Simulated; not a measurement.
# HfS2 (layers cut from the bulk crystal): band gap by G0W0 on PBE

Aim: the quasiparticle gap of HfS2 (layers cut from the bulk crystal), starting from PBE.

Main program and level: unnamed code; PBE, then G0W0 on it, plane waves, PAW.

## Step 1: The structure

The cell holds 6 atoms: 4 S and 2 Hf. Cell: a = 3.640 Å, b = 3.640 Å, c = 45.000 Å, α = 90.0°, β = 90.0°, γ = 120.0°. It derives from HfS2. Regions: layer 1, 3 atoms (2 S and 1 Hf); layer 2, 3 atoms (2 S and 1 Hf). Vacuum lies along c.

The start is a generated structure, not a measured one. At the settings of the band run the largest force is still 0.08 eV/Å. Spin-orbit coupling is left out unless a step names it. The Coulomb interaction is cut off across the vacuum.

## Step 2: Relaxation

Gaps follow bond lengths, so the structure is brought to rest first.

This step: DFT, PBE-D3(BJ), plane waves, PAW; PAW set soft_1.

The input, input.yaml:

```yaml
crystal:
  lattice:
    - [3.63966418, 0.0, 0.0]
    - [-1.81983209, 3.1520416411, 0.0]
    - [0.0, 0.0, 45.0]
  atoms:
    - { symbol: S, position: [0.33333333, 0.66666666, 0.4009514563] }
    - { symbol: Hf, position: [0.0, 0.0, 0.4327159756] }
    - { symbol: S, position: [0.66666667, 0.33333334, 0.4644804862] }
    - { symbol: S, position: [0.33333333, 0.66666666, 0.5355195138] }
    - { symbol: Hf, position: [0.0, 0.0, 0.5672840244] }
    - { symbol: S, position: [0.66666667, 0.33333334, 0.5990485437] }
  periodic: [true, true, false]
kpoints:
  mp_grid: { grid: [6, 6, 1] }
hamiltonian:
  xc: pbe
  dispersion: d3bj
  pseudopotentials: { kind: paw, paw: { folder: soft_1 } }
scf:
  occupations: { method: fermi_dirac, width: 0.02 }
relax:
  f_tol: 0.01
  max_steps: 100
  cell: {}
```

The run is started by

```
dft run input.yaml --threads 4 --pin off --max-ram 17510MiB --backend cpu --events-out ev --progress --plain --runs-dir out
```

Numbers of over 12 decimals in the logs are rounded to 6 here.

Log:

```text
Engine: dft, aarch64-unknown-linux-gnu
Pseudopotentials: kind: paw
Pseudopotential: S, paw, valence charge 6, recommended cutoff 420 eV (normal), soft_1/S.paw
Pseudopotential: Hf, paw, valence charge 26, recommended cutoff 420 eV (normal), soft_1/Hf.paw
Functional definition: PBE
  parameter kappa = 0.804
  parameter beta = 0.066725
  exchange = pbe_x(kappa = kappa, mu = beta*pi^2/3)
  correlation = pbe_c(beta = beta)
Crystal: 6 atoms, lattice volume = 516.257 Å³
Basis set: ecut = 420 eV, 9955 PW (Γ), exchange–correlation on 50×50×640 points (8 copies of the dense FFT grid, shifted against one another)
Bands: 46, of which v1, the nominal top of the filled ones, is band 38 counted from 1 (37 counted from 0)
Symmetry: 12 space group operations
Space group: P-3m1 (ITA 164), of the structure as read, at distance tolerance 8.0e-5 Å
k-points: 7 of 36
Non-local potential: S, projectors of the file, l = 0: 2, l = 1: 2, l = 2: 1
Non-local potential: Hf, projectors of the file, l = 0: 3, l = 1: 2, l = 2: 2, l = 3: 3
PAW form: soft (Blöchl's): semilocal exchange-correlation on the pseudo side does not see the compensation charge
PAW one-centre angular grid: S, 110 points (default); XC on 64 Gauss nodes
PAW one-centre angular grid: Hf, 590 points (default); XC on 64 Gauss nodes
Initial density: superposition of atomic densities (neutral atoms: chi_scale 0, normalization atom)
Initial wavefunctions: pseudopotential atomic-orbital guess
Functional: x = pbe(κ = 0.804, μ = 0.219515), c = pbe(β = 0.066725)
SCF iter   1: F=—  HF=-35065.472005 eV  |F-HF|=—  |Δ(HF+E_count)|=         —  Δρ=2.72e-2  dr2=6.15e0  ethr=3.10e-3  ⟨swp⟩=17.3  Hψ=2202  notcnv=0
preconditioner: auto → Resta (q_TF=auto, 1.983 Å⁻¹)  ε∞=2.2  [insulator: Δε(μ)=2.249 eV  Ē_g=11.550 eV  σ=0.020 eV  W_gap=1.00  n_scr=28 (ndim 8)  ℏωp=12.7 eV  f_vac=0.722  D(μ)=0.00/eV (n_scr^D=0)  ε∞_Penn≈2.2  vacuum switching on, ρ_ref=9.7e-3 e/Å³]
SCF iter   2: F=—  HF=-35063.775634 eV  |F-HF|=—  |Δ(HF+E_count)|=    1.70e0  Δρ=1.06e-2  dr2=6.62e-1  ethr=3.10e-3  ⟨swp⟩=4.4  Hψ=842  notcnv=0  defer=16
SCF iter   3: F=—  HF=-35063.675010 eV  |F-HF|=—  |Δ(HF+E_count)|=   1.01e-1  Δρ=5.34e-3  dr2=1.42e-1  ethr=8.71e-4  ⟨swp⟩=3.9  Hψ=720  notcnv=0  defer=16
SCF iter   4: F=—  HF=-35063.664778 eV  |F-HF|=—  |Δ(HF+E_count)|=   1.02e-2  Δρ=2.36e-3  dr2=1.64e-2  ethr=1.86e-4  ⟨swp⟩=4.3  Hψ=804  notcnv=0  defer=16
SCF iter   5: F=—  HF=-35063.668733 eV  |F-HF|=—  |Δ(HF+E_count)|=   3.96e-3  Δρ=3.49e-4  dr2=8.41e-4  ethr=2.16e-5  ⟨swp⟩=2.4  Hψ=635  notcnv=0  defer=16
SCF iter   6: F=—  HF=-35063.668371 eV  |F-HF|=—  |Δ(HF+E_count)|=   3.62e-4  Δρ=1.44e-4  dr2=2.26e-4  ethr=1.11e-6  ⟨swp⟩=3.3  Hψ=790  notcnv=0  defer=16
SCF iter   7: F=—  HF=-35063.668411 eV  |F-HF|=—  |Δ(HF+E_count)|=   3.94e-5  Δρ=9.79e-5  dr2=2.68e-4  ethr=2.97e-7  ⟨swp⟩=3.3  Hψ=601  notcnv=0  defer=16
SCF iter   8: F=—  HF=-35063.668377 eV  |F-HF|=—  |Δ(HF+E_count)|=   3.35e-5  Δρ=3.08e-5  dr2=1.30e-5  ethr=2.97e-7  ⟨swp⟩=2.4  Hψ=378  notcnv=0  defer=16
SCF iter   9: F=—  HF=-35063.668481 eV  |F-HF|=—  |Δ(HF+E_count)|=   1.04e-4  Δρ=1.37e-5  dr2=6.34e-7  ethr=1.72e-8  ⟨swp⟩=3.1  Hψ=667  notcnv=0  defer=16
SCF iter  10: F=—  HF=-35063.668482 eV  |F-HF|=—  |Δ(HF+E_count)|=   7.77e-7  Δρ=1.29e-5  dr2=6.26e-7  ethr=1.32e-10  ⟨swp⟩=8.1  Hψ=1839  notcnv=0
SCF iter  11: F=-35063.668482 eV  HF=-35063.668482 eV  |F-HF|=7.21e-9  |Δ(HF+E_count)|=   1.88e-7  Δρ=2.31e-6  dr2=2.32e-8  ethr=1.32e-10  ⟨swp⟩=4.1  Hψ=1715  notcnv=0
SCF 1 converged in 11 iterations: F = -35063.668482 eV  dr2 = 2.32e-8
  greatest PAW one-centre occupation: 0.999 electrons in one spin orbital (limit 2), on the Hf atom at site 4 (counted from 0), in its partial waves of l = 0
relax step   1: F+E_penalty+E_count = -35063.66848198 eV  Δ(F+E_penalty+E_count) = +0.000e0 eV  max|allowed force component| = 2.312e-1 eV/Å  Δτ_max = 0.0000 Å  P = -0.402 N/m  Ω = 516.257 Å³  fix = [c, alpha, beta]  reactions: c -0.000 N/m  (11 SCF iters, dr2 threshold 1.00e-7 eV, accepted)
[...]
relax step   2: F+E_penalty+E_count = -35063.67467339 eV  Δ(F+E_penalty+E_count) = -6.191e-3 eV  max|allowed force component| = 3.611e-1 eV/Å  Δτ_max = 0.1915 Å  P = -0.587 N/m  Ω = 504.998 Å³  energy of the carried Pulay correction = +6.213e-4 eV  fix = [c, alpha, beta]  reactions: c -0.000 N/m  (9 SCF iters, dr2 threshold 6.00e-7 eV, accepted)
[...]
relax step   3: F+E_penalty+E_count = -35063.69649514 eV  Δ(F+E_penalty+E_count) = -2.182e-2 eV  max|allowed force component| = 1.406e-2 eV/Å  Δτ_max = 0.0387 Å  P = -0.306 N/m  Ω = 511.156 Å³  energy of the carried Pulay correction = +2.798e-4 eV  fix = [c, alpha, beta]  reactions: c -0.000 N/m  (7 SCF iters, dr2 threshold 6.00e-7 eV, accepted)
[...]
relax step   4: F+E_penalty+E_count = -35063.69682143 eV  Δ(F+E_penalty+E_count) = -3.263e-4 eV  max|allowed force component| = 1.130e-2 eV/Å  Δτ_max = 0.0092 Å  P = -0.135 N/m  Ω = 510.247 Å³  energy of the carried Pulay correction = +3.299e-4 eV  fix = [c, alpha, beta]  reactions: c -0.000 N/m  (7 SCF iters, dr2 threshold 6.55e-8 eV, accepted)
[...]
relax step   5: F+E_penalty+E_count = -35063.69691312 eV  Δ(F+E_penalty+E_count) = -9.169e-5 eV  max|allowed force component| = 3.526e-3 eV/Å  Δτ_max = 0.0061 Å  P = +0.002 N/m  Ω = 509.580 Å³  energy of the carried Pulay correction = +3.668e-4 eV  fix = [c, alpha, beta]  reactions: c +0.000 N/m  (7 SCF iters, dr2 threshold 1.28e-8 eV, accepted)
[...]
relax step   6: F+E_penalty+E_count = -35063.69655641 eV  Δ(F+E_penalty+E_count) = +3.567e-4 eV  max|allowed force component| = 3.413e-3 eV/Å  Δτ_max = 0.0000 Å  P = -0.002 N/m  Ω = 509.580 Å³  fix = [c, alpha, beta]  reactions: c -0.000 N/m  stress off target by 1.96e-3 N/m on what of the cell is left free  SCF on the basis re-selected at this cell (its energy is not comparable with the rows above)  (7 SCF iters)
basis re-selected at this cell: Δ(F+E_penalty+E_count) = +3.567e-4 eV, ΔP = -0.004 N/m vs the last step (what re-selecting the basis moved, of the pressure what is left beyond the Pulay correction that the steps carried, after the strain that the cell walked since its last selection, with what the two solves' SCF thresholds leave and, on support functions, any second-order correction that the steps lacked; it is no m [...]
SCF converged after 7 iterations
Free energy (F): -35063.696556 eV
Harris-Foulkes:  -35063.696556 eV  (|F-HF|=1.75e-10)
Internal energy: -35063.696556 eV  (E = F + TS)
E sigma→0 (E₀):  -35063.696556 eV
Fermi energy:    -5.755098 eV
--- Per-component energies (eV) ---
  E_band       = -1580.649074
  E_kinetic    = 1232.901109
  E_local      = -375550.862467  (includes V_loc(G=0)·N_el)
  E_nonlocal   = 260.163225
  E_hartree    = 186737.179027
  E_xc         = -888.015155
  E_vxc        = -839.397721  (∫ρ·V_xc dr)
  E_paw        = -17829.692375  (= ΣΔE_a)
  E_vpaw       = -157.810765  (= ΣTr[D̂ρ^β])
  E_aug_tail   = 0.000164  (compensation charges beyond the density's cutoff)
  E_ewald      = 170976.314085
  E_disp       = -1.684168  (pairwise vdW)
  E_smearing   = -0.000000  (= −TS)
  E_closure    = 0.000000  (closes the sum)
  Σ components = -35063.696556   (vs F -35063.696556, Δ=0.00e0)
--- Forces (eV/Å), atoms counted from 1 ---
  atom   1  S      0.00000000    -0.00000000     0.00341284
  atom   2  Hf     0.00000000     0.00000000     0.00118124
  atom   3  S      0.00000000     0.00000000    -0.00320143
  atom   4  S      0.00000000    -0.00000000     0.00320143
  atom   5  Hf    -0.00000000    -0.00000000    -0.00118124
  atom   6  S     -0.00000000     0.00000000    -0.00341284
  max |Σ_I F_I| component: 1.30e-18 eV/Å
--- 2D stress c σ (N/m, compression-positive) ---
       -0.001964      -0.000000      -0.000000
       -0.000000      -0.001964      -0.000000
       -0.000000      -0.000000      -0.000000
  P = ½ c Tr σ = -0.0020 N/m
--- Relaxed structure (5 steps of the walk, 5 accepted, 1 SCFs on fresh bases) ---
  F+E_penalty+E_count = -35063.69655641 eV   max|allowed force component| = 3.413e-3 eV/Å   (the final SCF, on the basis selected at the relaxed cell)
  cell:  # Å, volume = 509.5803 Å³
    - [3.616053, 0.0, 0]
    - [-1.808026, 3.131593, 0]
    - [0, 0, 45.0]
  atoms:
    - { symbol: S, position: [0.333333, 0.666667, 0.403359] }
    - { symbol: Hf, position: [2.7340158406759706e-18, 0, 0.435704] }
    - { symbol: S, position: [0.666667, 0.333333, 0.467985] }
    - { symbol: S, position: [0.333333, 0.666667, 0.532015] }
    - { symbol: Hf, position: [-2.7340158406759656e-18, 0, 0.564296] }
    - { symbol: S, position: [0.666667, 0.333333, 0.596641] }
```

Elapsed: 15 s, on 4 threads of Arm Neoverse V2, shared host; peak memory 0.94 GiB; 56 s of CPU time.

The steps of the relaxation:

| step | energy less that of the first step (eV) | largest force component (eV/Å) | volume (Å³) |
| --- | --- | --- | --- |
| 1 | 0.0000 | 0.2312 | 516.26 |
| 2 | -0.0062 | 0.3611 | 505.00 |
| 3 | -0.0280 | 0.0141 | 511.16 |
| 4 | -0.0283 | 0.0113 | 510.25 |
| 5 | -0.0284 | 0.0035 | 509.58 |
| 6* | -0.0281 | 0.0034 | 509.58 |

Relaxation steps marked * repeat the geometry before them on a plane-wave basis chosen anew for their cell, so energy and pressure can jump there.

Forces are held to the 12 operations that the run works with; a distortion that breaks them can't arise in this run.

| cell as run | before | after | change |
| --- | --- | --- | --- |
| a (Å) | 3.640 | 3.616 | -0.6 % |
| b (Å) | 3.640 | 3.616 | -0.6 % |

The atoms that moved most (Å, along periodic axes as changes of fractional coordinates times the final cell, across vacuum about the mean position):

| atom | dx | dy | dz | length |
| --- | --- | --- | --- | --- |
| S4 | 0.000 | 0.000 | -0.158 | 0.158 |
| S3 | 0.000 | 0.000 | 0.158 | 0.158 |
| Hf2 | 0.000 | 0.000 | 0.134 | 0.134 |
| Hf5 | 0.000 | 0.000 | -0.134 | 0.134 |
| S6 | 0.000 | 0.000 | -0.108 | 0.108 |
| S1 | 0.000 | 0.000 | 0.108 | 0.108 |

Final coordinates:

```xyz
6
Lattice="3.6161 0.0000 0.0000 -1.8080 3.1316 0.0000 0.0000 0.0000 45.0000" Properties=species:S:1:pos:R:3
S     0.0000    2.0877   18.1512
Hf    0.0000    0.0000   19.6067
S     1.8080    1.0439   21.0593
S     0.0000    2.0877   23.9407
Hf    0.0000    0.0000   25.3933
S     1.8080    1.0439   26.8488
```

## Step 3: Bands along the symmetry lines

Levels along a band path, at the cheap level, show where the edges lie and whether the meshes to come will hold them.

This step: DFT, PBE, plane waves, PAW; PAW set soft_1.

The cell differs from the one that the last finished run ended in (c 45.000 → 40.600 Å).

The input, input.yaml:

```yaml
crystal:
  lattice:
    - [3.6160526248, 0.0, 0.0]
    - [-1.8080263124, 3.1315934345, 0.0]
    - [0.0, 0.0, 40.6]
  atoms:
    - { symbol: S, position: [0.3333333333, 0.6666666667, 0.3928857554] }
    - { symbol: Hf, position: [0.0, 0.0, 0.4287355543] }
    - { symbol: S, position: [0.6666666667, 0.3333333333, 0.4645152902] }
    - { symbol: S, position: [0.3333333333, 0.6666666667, 0.5354847098] }
    - { symbol: Hf, position: [0.0, 0.0, 0.5712644457] }
    - { symbol: S, position: [0.6666666667, 0.3333333333, 0.6071142446] }
  periodic: [true, true, false]
kpoints:
  mp_grid: { grid: [6, 6, 1] }
  band_path:
    path:
      - [0, 0, 0]
      - [0.5, 0, 0]
      - [0.3333333333333, 0.3333333333333, 0]
      - [0, 0, 0]
    npoints: 10
hamiltonian:
  xc: pbe
  pseudopotentials: { kind: paw, paw: { folder: soft_1 } }
scf:
  occupations: { method: fermi_dirac, width: 0.02 }
  n_extra_bands: 6
output:
  eigenvalues: true
  forces: true
  stress: true
  write_density: true
  write_potential: true
  elf: true
  volumetric_format: npy
```

Log:

```text
[...]
Crystal: 6 atoms, lattice volume = 459.755 Å³
Basis set: ecut = 420 eV, 8871 PW (Γ), exchange–correlation on 50×50×576 points (8 copies of the dense FFT grid, shifted against one another)
Bands: 44, of which v1, the nominal top of the filled ones, is band 38 counted from 1 (37 counted from 0)
Symmetry: 12 space group operations
[...]
k-points: 7 of 36
[...]
SCF iter   1: F=—  HF=-35063.767118 eV  |F-HF|=—  |Δ(HF+E_count)|=         —  Δρ=2.86e-2  dr2=6.00e0  ethr=3.10e-3  ⟨swp⟩=17.4  Hψ=2157  notcnv=0
[...]
SCF iter  10: F=-35062.012396 eV  HF=-35062.012395 eV  |F-HF|=2.30e-8  |Δ(HF+E_count)|=   1.24e-7  Δρ=2.12e-6  dr2=2.30e-8  ethr=1.32e-10  ⟨swp⟩=28.9  Hψ=3957  notcnv=0
SCF 1 converged in 10 iterations: F = -35062.012396 eV  dr2 = 2.30e-8
[...]
NSCF: frozen V_eff on 31 k-points
SCF converged after 10 iterations
Free energy (F): -35062.012396 eV
[...]
Internal energy: -35062.012396 eV  (E = F + TS)
E sigma→0 (E₀):  -35062.012396 eV
Fermi energy:    -5.755267 eV
[...]
--- Forces (eV/Å), atoms counted from 1 ---
  atom   1  S     -0.00000000    -0.00000000    -0.08333624
  atom   2  Hf    -0.00000000    -0.00000000    -0.07488455
  atom   3  S     -0.00000000     0.00000000    -0.03111808
  atom   4  S     -0.00000000    -0.00000000     0.03111808
  atom   5  Hf     0.00000000     0.00000000     0.07488455
  atom   6  S     -0.00000000     0.00000000     0.08333624
  max |Σ_I F_I| component: 3.70e-17 eV/Å
--- 2D stress c σ (N/m, compression-positive) ---
        2.575749      -0.000000       0.000000
       -0.000000       2.575749       0.000000
        0.000000       0.000000       0.000000
  P = ½ c Tr σ = 2.5757 N/m
--- Band table (eV; the first three rows and the last of 7) ---
  k-point 0: bands = [... 34 lower, -6.4044, -6.4044, -6.3194, -6.3194, -4.3097, -4.3097, -4.2826, -4.2826, ... 2 higher]
  k-point 1: bands = [... 34 lower, -7.0810, -7.0070, -6.8921, -6.5520, -4.4488, -4.4263, -3.5240, -3.5132, ... 2 higher]
  k-point 2: bands = [... 34 lower, -7.5056, -7.4729, -7.3360, -7.0444, -4.9876, -4.9197, -2.6240, -2.5718, ... 2 higher]
  k-point 6: bands = [... 34 lower, -8.3464, -8.1529, -8.1529, -8.0220, -3.5890, -3.4805, -2.8498, -2.8498, ... 2 higher]
```

The job ended after 6.3 s (4 threads; peak memory 0.91 GiB).

Reading the cycles: dr2 is the Hartree energy of the density residual (eV), the measure of convergence; HF is the Harris–Foulkes estimate of the energy, which meets the free energy F at convergence.

This step gave:

* filled bands: 38
* gap: 1.136 eV
* valence top at: Γ
* conduction bottom at: M
* least direct gap: 2.001 eV
* cell height: 40.6 Å
* thickness between outer atoms: 8.698 Å
* ionisation potential (top face): 6.319 eV
* electron affinity (top face): 5.183 eV

The gap is indirect, with the least direct gap 0.86 eV higher.

The electronic bands at the labelled points (eV, zero at the top of the highest nominally filled band):

| point | band 35 | band 36 | band 37 | band 38 | band 39 | band 40 | band 41 | band 42 |
| --- | --- | --- | --- | --- | --- | --- | --- | --- |
| Γ | -0.09 | -0.09 | 0.00 | 0.00 | 2.01 | 2.01 | 2.04 | 2.04 |
| halfway | -1.01 | -0.88 | -0.77 | -0.41 | 1.59 | 1.62 | 3.29 | 3.33 |
| M | -1.64 | -1.17 | -1.05 | -1.02 | 1.14 | 1.21 | 4.13 | 4.14 |
| halfway | -2.09 | -1.85 | -1.54 | -1.27 | 1.96 | 2.11 | 3.87 | 3.89 |
| K | -2.03 | -1.83 | -1.83 | -1.70 | 2.73 | 2.84 | 3.47 | 3.47 |
| halfway | -1.64 | -1.60 | -0.71 | -0.58 | 2.28 | 2.40 | 2.54 | 2.72 |
| Γ | -0.09 | -0.09 | 0.00 | 0.00 | 2.01 | 2.01 | 2.04 | 2.04 |

Valence density in the ca plane at fractional y = 0.000, with atoms of Hf within 0.2 Å of it. It is the smooth field of the valence electrons, not physical close to the nuclei.

Values in e/Å³, 5 rows by 16 columns, each cell a mean:
```
 0  0  0  0  0  0  0  0  9  6  0  0  0  0 13  2
 0  0  0  0  0  0  0  0  0  0  0  0  0  0  0  0
 0  0  0  0  0  0  0  0  0  0  0  0  0  0  0  0
 0  0  0  0  0  0  0  0  1  1  0  0  0  0  1  0
 0  0  0  0  0  0  0  0 16  9  0  0  0  0 21  4
```
Columns run along c (16.0 Å, from fractional 0.21 to 0.61 of the cell), rows up along a (3.6 Å). Atoms in or near the plane, at fractional coordinates: Hf at (0.43, 0.00), Hf at (0.57, 0.00).

ELF in the ca plane at fractional y = 0.000, with atoms of Hf within 0.2 Å of it. It is the smooth field of the valence electrons, not physical close to the nuclei.

Values, 5 rows by 16 columns, each cell a mean:
```
0.00 0.00 0.00 0.00 0.00 0.01 0.08 0.16 0.64 0.52 0.15 0.03 0.09 0.19 0.73 0.38
0.00 0.00 0.00 0.00 0.00 0.06 0.43 0.64 0.25 0.31 0.65 0.18 0.41 0.58 0.21 0.41
0.00 0.00 0.00 0.00 0.00 0.12 0.61 0.77 0.39 0.49 0.77 0.25 0.53 0.75 0.29 0.61
0.00 0.00 0.00 0.00 0.00 0.04 0.32 0.51 0.29 0.30 0.53 0.13 0.32 0.45 0.29 0.33
0.00 0.00 0.00 0.00 0.00 0.00 0.04 0.10 0.72 0.60 0.09 0.02 0.05 0.18 0.80 0.43
```
Columns run along c (16.0 Å, from fractional 0.21 to 0.61 of the cell), rows up along a (3.6 Å). Atoms in or near the plane, at fractional coordinates: Hf at (0.43, 0.00), Hf at (0.57, 0.00).

(Continued in part 2 of 2.)

[Paths, hosts, dates, memory and timing lines, banners, echoed tables and standing remarks are left out of the program output.]

[Logs are printed without paths, hosts, clocks, repeated set-up lines and the standing remarks that a program may print on its own settings, such as how far it seeks lower states.]

[Runs of the session that timed out or met a known fault of the program may be left out.]

[Cells called generated may have been cut or substituted from an entry of the Crystallography Open Database or the Materials Project.]

[Hosts, paths, dates, database ids (printed as entryN), source tags and the programs' standing remarks are cut or masked in the printed files.]
